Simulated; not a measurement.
# V_S (site 1) in SrAl2S4 (Cccm), charge −1

How does the lattice of SrAl2S4 (Cccm) respond to V_S (site 1) at charge −1, and which states lie at the filling edge? The model is a cell of 56 host atoms with 1 S taken out.

Program: an electronic-structure code. Level of theory: plane-wave PAW DFT, PBEsol; relaxation and single points of a defect supercell at fixed charge in a uniform background. Results are calculated unless marked as measured.

Most raw output is cut from this account.

**1. The structure**

The cell holds 55 atoms: 8 Sr, 16 Al and 31 S. Its edges and angles: a = 14.695 Å, b = 11.978 Å, c = 11.937 Å, α = 75.8°, β = 52.2°, γ = 52.0°. It derives from SrAl2S4 (space group Cccm). Nearest the centre at fractional (0.324, 0.676, 0.591): Al13 at 2.25 Å, Al10 at 2.29 Å, Sr2 at 3.07 Å, Sr6 at 3.07 Å, S29 at 3.27 Å, S28 at 3.42 Å, S30 at 3.63 Å, Al12 at 3.71 Å. The cell carries charge −1.

Known beforehand: the electronic dielectric constant, (5.15, 4.65, 4.64), and the static one, (9.32, 8.46, 7.92), computed on the host (DFPT, PBEsol).

The cell's shortest repeat is 11.8 Å.

The total moment is held at 1 μB.

**2. Relaxing the atoms, PBEsol**

Each atom starts 0.05 Å or so off its site in a random direction: a symmetric start keeps its symmetry, and would miss off-centre moves and Jahn–Teller distortions. Forces are taken at the zone centre alone. The cell holds 1 electron more than the neutral one, with a uniform background that keeps it neutral on the whole. The electron count is odd, so at least one spin is unpaired; this run locks the moment at 1 μB.

Contents of qm1_M1.relax/input.yaml:

```yaml
crystal:
  lattice:
    - [0.0, 10.36681639, 10.41477586]
    - [5.91708552, 0.0, 10.41477586]
    - [5.91708552, 10.36681639, 0.0]
  atoms:
    - { symbol: Sr, position: [0.375, 0.875, 0.125] }
    - { symbol: Sr, position: [0.375, 0.875, 0.625] }
    - { symbol: Sr, position: [0.875, 0.375, 0.125] }
    - { symbol: Sr, position: [0.875, 0.375, 0.625] }
    - { symbol: Sr, position: [0.125, 0.625, 0.375] }
    - { symbol: Sr, position: [0.125, 0.625, 0.875] }
    - { symbol: Sr, position: [0.625, 0.125, 0.375] }
    - { symbol: Sr, position: [0.625, 0.125, 0.875] }
[... 44 atom lines left out ...]
    - { symbol: S, position: [0.41743095, 0.41743095, 0.33256905] }
    - { symbol: S, position: [0.41743095, 0.41743095, 0.83256905] }
    - { symbol: S, position: [0.91743095, 0.91743095, 0.33256905] }
    - { symbol: S, position: [0.91743095, 0.91743095, 0.83256905] }
  supercell: [1, 1, 1]
  defects: [{ vacancy: 25 }]
total_charge: -1
basis:
  ecutwfc: 420
  xc_grid: 2
hamiltonian:
  xc: pbesol
kpoints:
  mp_grid: { grid: [1, 1, 1] }
magnetization:
  spin_polarized: true
  initial_magnetization: 1
  spin_locking: { lock_magnetization: hard }
scf:
  occupations: { method: fixed }
  max_iter: 100
output:
  forces: true
  charged_corrections: { epsilon: [5.15, 4.65, 4.64], static_epsilon: [9.32, 8.46, 7.92] }
relax:
  f_tol: 0.02
  max_steps: 80
  random_displacement: { amplitude: 0.05, seed: 5740 }
checkpoint:
  write: "../qm1_M1.relax.run"
  compress: false
  write_wavefunctions: true
  write_every: 100000
```

On the command line:

```sh
> dft run input.yaml --threads 4 --pin off --max-ram 6594MiB --backend cpu --events-out ev --progress --plain --runs-dir out
```

Run time: 53 s. Hardware: 4 threads of AMD EPYC 9R45, shared host; peak memory 2 GiB.

The steps of the relaxation:

```csv
step,energy less that of the first step (eV),largest force component (eV/Å)
1,0.0000,1.5719
2,-0.9237,0.6781
3,-1.1974,0.2345
4,-1.2247,0.0990
5,-1.2259,0.0759
6,-1.2342,0.0198
7,-1.2342,0.0198
8,-1.2350,0.0171
9,-1.2357,0.0148
10,-1.2371,0.0321
11,-1.2289,0.1728
12,-1.2390,0.0289
13,-1.2360,0.0988
14,-1.2394,0.0134
```

Relaxation steps 11, 13 were tried and not accepted.

The atoms that moved most (Å, from the sites as typed, ahead of the random displacement, the mean shift of all atoms taken out):

```csv
atom,dx,dy,dz,length
Al13,0.168,0.395,-0.184,0.467
Al10,-0.091,0.250,0.101,0.284
S46,0.101,0.129,-0.084,0.184
Sr1,0.014,0.109,-0.113,0.158
Sr6,-0.045,-0.089,0.085,0.131
S28,-0.018,0.122,-0.034,0.128
S45,0.074,-0.065,0.069,0.121
Sr2,0.077,-0.082,-0.029,0.116
```

The largest force component ends at 0.0134 eV/Å, within the tolerance of 0.02 eV/Å. The energy fell by 1.24 eV, counted from the randomly displaced start.

Neighbours of the ideal centre at the end:

```csv
atom,distance (Å)
Al13,1.869
Al10,2.047
Sr6,2.958
Sr2,3.060
S29,3.233
S28,3.308
S30,3.640
Al12,3.675
S55,3.726
S46,3.734
```

**3. Levels and charges at this geometry**

Defect states can disperse in a cell of this size, so the energy is taken again at a 2×2×2 shifted mesh, on the relaxed structure. This run also reports how far each state near the gap is spread, and the spin density at the nuclei.

The sampling is now a 2×2×2 shifted mesh.

Contents of qm1_M1.point/input.yaml:

```yaml
crystal:
  checkpoint: "../qm1_M1.relax.run"
  host: checkpoint
total_charge: -1
basis:
  ecutwfc: 420
  xc_grid: 2
hamiltonian:
  xc: pbesol
kpoints:
  mp_grid: { grid: [2, 2, 2], shift: [0.5, 0.5, 0.5] }
magnetization:
  spin_polarized: true
  initial_magnetization: 1
  spin_locking: { lock_magnetization: hard }
scf:
  occupations: { method: fermi_dirac, width: 0.01 }
  max_iter: 100
output:
  forces: true
  eigenvalues: true
  charged_corrections:
    epsilon: [5.15, 4.65, 4.64]
    static_epsilon: [9.32, 8.46, 7.92]
    defect_position: [0.322457, 0.677543, 0.588355]
  eigenstates: { localisation: true }
  populations: true
  efg: {}
checkpoint:
  read: "../qm1_M1.relax.run"
  write: "../qm1_M1.point.run"
  compress: false
  write_wavefunctions: false
  write_every: 100000
```

Run time: 45 s. Hardware: 4 threads; peak memory 5.3 GiB; 2.9 min of CPU time.

Under PBEsol at a 2×2×2 shifted mesh the largest force component on this structure is 0.05 eV/Å.

States next to the filling edge at the first k-point, on the run's own zero (eigenstates.tsv). The participation number counts the atoms that a state is spread over, of 55; bands count from 0.

```csv
spin,band,energy (eV),occupation,participation,largest share on,share
down,151,4.042,1.00,28.1,S26,0.07
down,152,4.066,1.00,31.6,S26,0.05
down,153,4.094,1.00,22.9,S32,0.06
down,154,4.166,1.00,14.2,S46,0.13
down,155,4.340,1.00,9.1,S28,0.26
down,156,5.528,1.00,6.3,Al13,0.26
down,157,7.672,0.00,10.4,Al13,0.22
down,158,8.246,0.00,41.2,Sr4,0.06
down,159,8.275,0.00,35.6,Al13,0.07
down,160,8.338,0.00,48.4,Al21,0.03
down,161,8.403,0.00,47.2,Al10,0.05
up,152,4.062,1.00,29.6,S42,0.06
up,153,4.092,1.00,23.0,S32,0.06
up,154,4.151,1.00,15.1,S46,0.13
up,155,4.330,1.00,9.0,S28,0.27
up,156,5.282,1.00,6.6,Al13,0.26
up,157,7.193,1.00,8.1,Al13,0.25
up,158,8.188,0.00,22.5,Al13,0.12
up,159,8.228,0.00,40.9,Sr2,0.06
up,160,8.319,0.00,47.7,Al9,0.04
up,161,8.368,0.00,47.9,Al24,0.04
up,162,8.422,0.00,46.9,Sr6,0.04
```

Under PBEsol at the first k-point of a 2×2×2 shifted mesh, the highest filled state is spin up, spread over 8 of 55 atoms, and the lowest empty one, 0.48 eV above it, is spin down, spread over 10 of 55 atoms.

Löwdin populations of the atoms near the centre, and their excess over far atoms of the same element, which can also hold differences between inequivalent host sites (the log counts sites from 0):

```csv
atom,distance from the centre (Å),electrons,excess
Al13,1.87,2.908,0.446
Al10,2.05,2.963,0.501
Sr6,2.96,8.324,-0.005
Sr2,3.06,8.317,-0.013
S29,3.23,6.578,0.003
S28,3.31,6.655,0.081
S30,3.64,6.562,-0.012
Al12,3.68,2.462,0.000
```

The largest moments in the atoms' spheres: Al13 0.11, Al10 0.08, S52 0.03, S45 0.03, Sr2 0.02, S55 0.01 μB.

Isotropic hyperfine couplings from the contact spin densities (Fermi contact term with core polarisation, no dipolar part), the largest:

```csv
atom,isotope,distance from the centre (Å),contact spin density (e/Å³),A (MHz)
Al13,27Al,1.87,4.89,844.3
Al10,27Al,2.05,3.65,630.2
Al9,27Al,5.46,0.251,43.3
Al15,27Al,5.81,0.249,43.0
S52,33S,4.00,0.560,28.5
S45,33S,3.87,0.480,24.4
Al20,27Al,5.68,0.102,17.7
S30,33S,3.64,0.325,16.6
S29,33S,3.23,0.294,15.0
S46,33S,3.73,0.246,12.5
```

**4. A twin run**

The first relaxation is repeated from another random start, with a change in its input.

Contents of qm1_M1.try0/input.yaml:

```yaml
crystal:
  lattice:
    - [0.0, 10.36681639, 10.41477586]
    - [5.91708552, 0.0, 10.41477586]
    - [5.91708552, 10.36681639, 0.0]
  atoms:
    - { symbol: Sr, position: [0.375, 0.875, 0.125] }
    - { symbol: Sr, position: [0.375, 0.875, 0.625] }
[... 3 atom lines left out ...]
    - { symbol: Sr, position: [0.125, 0.625, 0.875] }
[... 3 atom lines left out ...]
    - { symbol: Al, position: [0.11860937, 0.88139063, 0.61981373] }
[... 1 atom line left out ...]
    - { symbol: Al, position: [0.61860937, 0.38139063, 0.61981373] }
    - { symbol: Al, position: [0.38139063, 0.61860937, 0.38018627] }
    - { symbol: Al, position: [0.38139063, 0.61860937, 0.88018627] }
[... 13 atom lines left out ...]
    - { symbol: S, position: [0.17636382, 0.82363618, 0.40893285] }
    - { symbol: S, position: [0.17636382, 0.82363618, 0.90893285] }
    - { symbol: S, position: [0.67636382, 0.32363618, 0.40893285] }
[... 14 atom lines left out ...]
    - { symbol: S, position: [0.08256905, 0.08256905, 0.66743095] }
[... 7 atom lines left out ...]
    - { symbol: S, position: [0.41743095, 0.41743095, 0.83256905] }
[... 1 atom line left out ...]
    - { symbol: S, position: [0.91743095, 0.91743095, 0.83256905] }
  host:
    repeats: [1, 1, 1]
    atoms:
      - { symbol: Sr, position: [0.375, 0.875, 0.125] }
      - { symbol: Sr, position: [0.375, 0.875, 0.625] }
      # ... 54 more atoms of the perfect host
total_charge: -1
basis:
  ecutwfc: 420
  xc_grid: 2
hamiltonian:
  xc: pbesol
kpoints:
  mp_grid: { grid: [1, 1, 1] }
magnetization:
  spin_polarized: true
  initial_magnetization: 1
  spin_locking: { lock_magnetization: hard }
scf:
  occupations: { method: fixed }
  max_iter: 100
output:
  forces: true
  charged_corrections:
    epsilon: [5.15, 4.65, 4.64]
    static_epsilon: [9.32, 8.46, 7.92]
    defect_position: [0.322457, 0.677543, 0.588355]
relax:
  f_tol: 0.02
  max_steps: 40
  random_displacement: { amplitude: 0.05, seed: 5840 }
  constraints:
    - { sites: [0, 2, 3, 4, 6, 7, 8, 10, 14, 15, 16, 17, 18, 19, 20, 21, 22, 23, 24, 25, 26, 30, 31, 32, 33, 34, 35, 36, 37, 38, 40, 41, 42, 43, 47, 49, 50, 53], fix: xyz }
```

Run time: 26 s. Hardware: 4 threads; peak memory 1.9 GiB; 99 s of CPU time.

The run converged with other settings, drawn as a test and not checked for convergence; the results below rest on the first set.

What was changed: neighbours alone relax (within 4.5 A).

Its energy stands 0.096 eV above that of the sound run.

From the caveats of place-levels on the PBEsol run of this state at a 2×2×2 shifted mesh, each cut to its opening words:

- charge −1 (1 μB): how wide its charge is, is not read beside other atoms or cores, and a band state would take no correction
- charge −1 (1 μB): the far atoms show a dipole or second moment of the defect's charge, for which the correction takes or leaves out 0.08 eV: further moments aren't read, and the [...]
- charge −1 (1 μB): its displacements don't fall off away from the defect: farther atoms stand 0.026 Å off the host's places

**5. Outcome**

| Item | Value |
| --- | --- |
| charge | −1 |
| total moment | 1.00 μB, locked in the input |
| energy gained in the first finished relaxation of this state as set up | 1.24 eV, from the randomly displaced start |
| largest displacement from the ideal sites | 0.47 Å |
| atoms nearest to the centre | Al 1.87, Al 2.05, Sr 2.96, Sr 3.06, S 3.23, S 3.31 Å |
| correction by place-levels, image charge and alignment (PBEsol) | 0.35 eV |
| highest filled state at the first k-point | spin up, spread over 8 of 55 atoms |
| lowest empty state at the first k-point | 0.48 eV above it, spin down, spread over 10 of 55 atoms |
| largest contact hyperfine coupling | 844 MHz (27Al, Al13) |

What this shows: At charge −1 the cell relaxes by 1.24 eV from its start (a figure that depends in part on that start) in its first finished relaxation; after the last one (PBEsol) atoms stand up to 0.47 Å from the ideal sites; at the first k-point the highest filled state is spread over 8 of 55 atoms and the lowest empty one lies 0.48 eV above it. place-levels (PBEsol) holds charge −1 at 1 μB, and puts (0/−1) at 3.45 eV above the valence top, with a gap of 3.80 eV. The energy fell by 1.239 eV from the randomly displaced start; against the sites as typed, Al13 ends farthest off, by 0.47 Å, once the mean shift is taken out. Keep in mind: PBEsol makes the gap too small and tends to spread out bound carriers.

[Logs are printed without paths, hosts, clocks, repeated set-up lines and the standing remarks that a program may print on its own settings, such as how far it seeks lower states.]

[Hosts, paths, dates, database ids (printed as entryN), source tags and the programs' standing remarks are cut or masked in the printed files.]

[A defect's name tells the site on which it was built; relaxed atoms can leave that site.]

[For some hosts the program warned that the k-mesh of the response run may be too coarse for force constants and the static dielectric constant; such warnings are not shown here.]
